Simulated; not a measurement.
**Tuning the hybrid under G0W0: BrNO (P2_1/c)**

Aim: G0W0 for BrNO (P2_1/c) as the exact-exchange fraction of the start is raised.

Calculated with an electronic-structure code; G0W0 on a series of starts, plane waves, PAW.

Report form: the programs' logs are mostly left out.

## (1) The starting structure

The structure is monoclinic, space group P2_1/c (No. 14). The conventional cell has a = 6.493 Å, b = 6.262 Å, c = 7.954 Å, α = 90.00°, β = 124.54°, γ = 90.00°. Nearest to Br lie 1 N at 2.45 Å. Nearest to N lie 1 O at 1.13 Å. Nearest to O lie 1 N at 1.13 Å. Farther neighbours and most contacts between anions are not listed.

Coordinates:

```cif
data_structure
_symmetry_space_group_name_H-M 'P 1'
_symmetry_Int_Tables_number 1
_cell_length_a 6.4929
_cell_length_b 6.2616
_cell_length_c 7.9545
_cell_angle_alpha 90.000
_cell_angle_beta 124.539
_cell_angle_gamma 90.000
_cell_volume 266.39
loop_
_atom_site_label
_atom_site_type_symbol
_atom_site_fract_x
_atom_site_fract_y
_atom_site_fract_z
_atom_site_occupancy
Br1 Br 0.81493 0.65301 0.06930 1
Br2 Br 0.18507 0.15301 0.43070 1
Br3 Br 0.18507 0.34699 0.93070 1
Br4 Br 0.81493 0.84699 0.56930 1
N5 N 0.75355 0.17606 0.37850 1
N6 N 0.24645 0.67606 0.12150 1
N7 N 0.24645 0.82394 0.62150 1
N8 N 0.75355 0.32394 0.87850 1
O9 O 0.72930 0.32129 0.44947 1
O10 O 0.27070 0.82129 0.05053 1
O11 O 0.27070 0.67871 0.55053 1
O12 O 0.72930 0.17871 0.94947 1
```

The cell is the Materials Project's (PBE, PBE+U or r2SCAN) relaxed one; the ions were relaxed with PBE or PBE+U in the database cell.

## (2) Start PBE

Now the one-shot GW correction: screening in the RPA, then the self-energy of the levels asked for. This step takes PAW set soft_1 files.

This step: G0W0 on PBE, plane waves, PAW; PAW set soft_1.

input.yaml

```yaml
crystal:
  lattice:
    - [6.492868, 0.0, 0.0]
    - [0.0, 6.261619, 0.0]
    - [-4.509926, 0.0, 6.5524]
  atoms:
    - { symbol: Br, position: [0.8149301451, 0.6530081721, 0.069303501] }
    - { symbol: Br, position: [0.1850698549, 0.1530081721, 0.430696499] }
    - { symbol: Br, position: [0.1850698549, 0.3469918279, 0.930696499] }
    - { symbol: Br, position: [0.8149301451, 0.8469918279, 0.569303501] }
    - { symbol: "N", position: [0.7535491535, 0.1760575919, 0.3784998518] }
    - { symbol: "N", position: [0.2464508465, 0.6760575919, 0.1215001482] }
    - { symbol: "N", position: [0.2464508465, 0.8239424081, 0.6215001482] }
    - { symbol: "N", position: [0.7535491535, 0.3239424081, 0.8784998518] }
    - { symbol: O, position: [0.7293037313, 0.3212916127, 0.4494705311] }
    - { symbol: O, position: [0.2706962687, 0.8212916127, 0.0505294689] }
    - { symbol: O, position: [0.2706962687, 0.6787083873, 0.5505294689] }
    - { symbol: O, position: [0.7293037313, 0.1787083873, 0.9494705311] }
kpoints:
  mp_grid: { grid: [2, 2, 2] }
hamiltonian:
  xc: pbe
  pseudopotentials: { kind: paw, paw: { folder: soft_1 } }
scf:
  occupations: { method: fixed }
gw:
  n_empty_bands: 1002
  ecut_chi: 140.0
  qp_bands: [v4, c4]
  qp_kpoints: band_edges
  screening: { model: contour_deformation }
```

Run with:

```bash
$ dft run input.yaml --threads 2 --pin off --max-ram 92160MiB --backend cuda --events-out ev --progress --plain --runs-dir out --devices 1 --max-vram 13GiB
```

Elapsed: 29 s, on 1 × NVIDIA H100 80GB HBM3 (shared by 6 runs) with 2 threads of AMD EPYC 7R13 (Zen 3), shared host; peak memory 3.1 GiB; 49 s of CPU time.

This step gave:

```yaml
bands_summed: 1038
rpa_eps_infinity_on_this_mesh_eigenvalues: 3.124, 4.171, 4.775
plane_waves_in_the_screening_matrix: 993
q_points_in_the_mesh: 8
g0w0_gap_on_the_mesh: 3.271 eV
k_of_the_valence_top: 0, 0, 0
k_of_the_conduction_bottom: 0, 0, 0
starting_gap_on_the_mesh: 1.480 eV
z_at_the_valence_top: 0.6671
z_at_the_conduction_bottom: 0.6249
least_direct_g0w0_gap_on_the_computed_points: 3.271 eV
```

The gap on the mesh goes from 1.48 eV to 3.27 eV, a correction of +1.79 eV. Between the two edge states, bare exchange in place of the xc potential would open the gap by 8.86 eV, and correlation takes back 7.06 eV.

## (3) Start PBE with 35 % screened exact exchange

The share of exact exchange in the start is moved, to follow start and result together. These starts are built on PBE, whatever the semilocal base run was.

This step: G0W0 on PBE with a share 0.35 of screened exact exchange (omega 0.2078 1/A), plane waves, PAW; PAW set soft_1.

input.yaml: that of step 2 with these lines changed.

```diff
@@ -21,3 +21,6 @@
 hamiltonian:
-  xc: pbe
+  xc:
+    exchange: pbe
+    correlation: pbe
+    exx: { coeff: 0.35, omega: 0.2078 }
   pseudopotentials: { kind: paw, paw: { folder: soft_1 } }
```

Wall time 2.5 min (1 × NVIDIA H100 80GB HBM3 (shared by 6 runs) with 2 threads); peak memory 3.3 GiB.

This step gave:

```
bands summed                                 : 1038
RPA ε∞ on this mesh (eigenvalues)            : 2.320, 3.150, 3.314
plane waves in the screening matrix          : 993
q-points in the mesh                         : 8
G0W0 gap on the mesh                         : 4.171 eV
k of the valence top                         : 0, 0, 0
k of the conduction bottom                   : 0, 0, 0
starting gap on the mesh                     : 2.967 eV
Z at the valence top                         : 0.7617
Z at the conduction bottom                   : 0.7284
least direct G0W0 gap on the computed points : 4.171 eV
```

Against the run with 2×2×2 mesh, 1002 empty bands, screening to 140 eV, PAW set soft_1 files on PBE, the gap moves by +0.90 eV, while the start moved by +1.49 eV.

## (4) Start PBE with 40 % screened exact exchange

This step: G0W0 on PBE with a share 0.4 of screened exact exchange (omega 0.2078 1/A), plane waves, PAW; PAW set soft_1.

input.yaml: that of step 3 with these lines changed.

```diff
@@ -24,3 +24,3 @@
     correlation: pbe
-    exx: { coeff: 0.35, omega: 0.2078 }
+    exx: { coeff: 0.4, omega: 0.2078 }
   pseudopotentials: { kind: paw, paw: { folder: soft_1 } }
```

Elapsed: 2.4 min, on 1 × NVIDIA H100 80GB HBM3 (shared by 6 runs) with 2 threads; peak memory 3.3 GiB.

This step gave:

```yaml
bands_summed: 1038
rpa_eps_infinity_on_this_mesh_eigenvalues: 2.262, 3.064, 3.190
plane_waves_in_the_screening_matrix: 993
g0w0_gap_on_the_mesh: 4.258 eV
k_of_the_valence_top: 0, 0, 0
k_of_the_conduction_bottom: 0, 0, 0
starting_gap_on_the_mesh: 3.198 eV
least_direct_g0w0_gap_on_the_computed_points: 4.258 eV
```

Against the run with 2×2×2 mesh, 1002 empty bands, screening to 140 eV, PAW set soft_1 files on PBE with 35 % screened exact exchange, the gap moves by +0.09 eV, while the start moved by +0.23 eV.

## (5) Start PBE with 50 % screened exact exchange

This step: G0W0 on PBE with a share 0.5 of screened exact exchange (omega 0.2078 1/A), plane waves, PAW; PAW set soft_1.

input.yaml: that of step 4 with these lines changed.

```diff
@@ -24,3 +24,3 @@
     correlation: pbe
-    exx: { coeff: 0.4, omega: 0.2078 }
+    exx: { coeff: 0.5, omega: 0.2078 }
   pseudopotentials: { kind: paw, paw: { folder: soft_1 } }
```

Elapsed: 2.5 min, on 1 × NVIDIA H100 80GB HBM3 (shared by 6 runs) with 2 threads; peak memory 3.3 GiB.

Numbers from this step:

```yaml
bands_summed: 1038
rpa_eps_infinity_on_this_mesh_eigenvalues: 2.166, 2.914, 2.975
plane_waves_in_the_screening_matrix: 993
g0w0_gap_on_the_mesh: 4.414 eV
k_of_the_valence_top: 0, 0, 0
k_of_the_conduction_bottom: 0, 0, 0
starting_gap_on_the_mesh: 3.674 eV
least_direct_g0w0_gap_on_the_computed_points: 4.414 eV
```

Against the run with 2×2×2 mesh, 1002 empty bands, screening to 140 eV, PAW set soft_1 files on PBE with 40 % screened exact exchange, the gap moves by +0.16 eV, while the start moved by +0.48 eV.

## (6) Start PBE with 60 % screened exact exchange

This step: G0W0 on PBE with a share 0.6 of screened exact exchange (omega 0.2078 1/A), plane waves, PAW; PAW set soft_1.

input.yaml: that of step 5 with these lines changed.

```diff
@@ -24,3 +24,3 @@
     correlation: pbe
-    exx: { coeff: 0.5, omega: 0.2078 }
+    exx: { coeff: 0.6, omega: 0.2078 }
   pseudopotentials: { kind: paw, paw: { folder: soft_1 } }
```

It took 2.7 min on 1 × NVIDIA H100 80GB HBM3 (shared by 6 runs) with 2 threads; peak memory 3 GiB.

Numbers from this step:

- bands summed: 1038
- RPA ε∞ on this mesh (eigenvalues): 2.087, 2.783, 2.793
- plane waves in the screening matrix: 993
- G0W0 gap on the mesh: 4.552 eV
- k of the valence top: 0, 0, 0
- k of the conduction bottom: 0, 0, 0
- starting gap on the mesh: 4.165 eV
- least direct G0W0 gap on the computed points: 4.552 eV

Against the run with 2×2×2 mesh, 1002 empty bands, screening to 140 eV, PAW set soft_1 files on PBE with 50 % screened exact exchange, the gap moves by +0.14 eV, while the start moved by +0.49 eV.

## (7) Start PBE with 75 % screened exact exchange

This step: G0W0 on PBE with a share 0.75 of screened exact exchange (omega 0.2078 1/A), plane waves, PAW; PAW set soft_1.

input.yaml: that of step 6 with these lines changed.

```diff
@@ -24,3 +24,3 @@
     correlation: pbe
-    exx: { coeff: 0.6, omega: 0.2078 }
+    exx: { coeff: 0.75, omega: 0.2078 }
   pseudopotentials: { kind: paw, paw: { folder: soft_1 } }
```

Run time: 2.5 min. Hardware: 1 × NVIDIA H100 80GB HBM3 (shared by 6 runs) with 2 threads; peak memory 3 GiB; 2.8 min of CPU time.

Numbers from this step:

| Item | Value |
| --- | --- |
| bands summed | 1038 |
| RPA ε∞ on this mesh (eigenvalues) | 1.992, 2.568, 2.612 |
| plane waves in the screening matrix | 993 |
| G0W0 gap on the mesh | 4.733 eV |
| k of the valence top | 0, -0.5, 0 |
| k of the conduction bottom | 0, 0, 0 |
| starting gap on the mesh | 4.934 eV |
| least direct G0W0 gap on the computed points | 4.734 eV |

Against the run with 2×2×2 mesh, 1002 empty bands, screening to 140 eV, PAW set soft_1 files on PBE with 60 % screened exact exchange, the gap moves by +0.18 eV, while the start moved by +0.77 eV.

## (8) The series

All with 2×2×2 mesh, 1002 empty bands, screening to 140 eV, PAW set soft_1 files. The hybrids mix exact exchange into PBE, at short range alone; the row at zero is PBE. Times are wall times on 1 × NVIDIA H100 80GB HBM3 (shared by 6 runs) with 2 threads of AMD EPYC 7R13 (Zen 3), shared host, good to a factor of about two.

```tsv
exact-exchange fraction	starting gap (eV)	G0W0 gap (eV)	shift (eV)	mean RPA ε∞	time
0	1.48	3.27	+1.79	4.02	29 s
0.35	2.97	4.17	+1.20	2.93	2.5 min
0.4	3.20	4.26	+1.06	2.84	2.4 min
0.5	3.67	4.41	+0.74	2.68	2.5 min
0.6	4.17	4.55	+0.39	2.55	2.7 min
0.75	4.93	4.73	−0.20	2.39	2.5 min
```

The parts of the quasiparticle energy at the two band edges (eV; QP = start + Σx + Σc − Vxc):

```tsv
run	edge	start	Σx	Σc	Vxc	Z	QP
PBE	valence top	0.68	-19.82	2.47	-16.53	0.67	-0.15
PBE	conduction bottom	2.15	-12.42	-4.59	-17.98	0.62	3.12
PBE with 75 % screened exact exchange	valence top	-1.47	-19.81	1.47	-18.75	0.82	-1.06
PBE with 75 % screened exact exchange	conduction bottom	3.49	-11.02	-3.37	-14.58	0.80	3.67
```

For a hybrid start, Vxc holds its share of exact exchange. Where G0W0 reorders the edges (PBE with 75 % screened exact exchange), the two states listed lie further apart at the start than the starting gap.

## (9) Results

```
PBE                                   : start 1.48 eV, G0W0 3.27 eV
PBE with 35 % screened exact exchange : start 2.97 eV, G0W0 4.17 eV
PBE with 40 % screened exact exchange : start 3.20 eV, G0W0 4.26 eV
PBE with 50 % screened exact exchange : start 3.67 eV, G0W0 4.41 eV
PBE with 60 % screened exact exchange : start 4.17 eV, G0W0 4.55 eV
PBE with 75 % screened exact exchange : start 4.93 eV, G0W0 4.73 eV
known limits                          : not at the basis limit; no spin-orbit coupling; coarse k mesh
```

From 0 to 0.75 the starting gap changes by +3.45 eV and the G0W0 gap by +1.46 eV, while the mean ε∞ goes from 4.02 to 2.39. Bands and cutoff are finite, so the gap is not at the basis limit. The miss can reach some tenths of an eV and take either sign; the mesh is an error of its own. The 2×2×2 mesh is coarse for this cell (its supercell is 13 Å along the shortest edge). The RPA ε∞ on it, from the PBE start, is 3.12, 4.17 and 4.78; such meshes misread the long-range screening, most where the gap is narrow. The many-body steps are scalar-relativistic: spin-orbit coupling is not in them.

[Paths, hosts, dates, memory and timing lines, banners, echoed tables and standing remarks are left out of the program output.]

[Logs are printed without paths, hosts, clocks, repeated set-up lines and the standing remarks that a program may print on its own settings, such as how far it seeks lower states.]

[Runs of the session that timed out or met a known fault of the program may be left out.]

[Cells called generated may have been cut or substituted from an entry of the Crystallography Open Database or the Materials Project.]

[Hosts, paths, dates, database ids (printed as entryN), source tags and the programs' standing remarks are cut or masked in the printed files.]
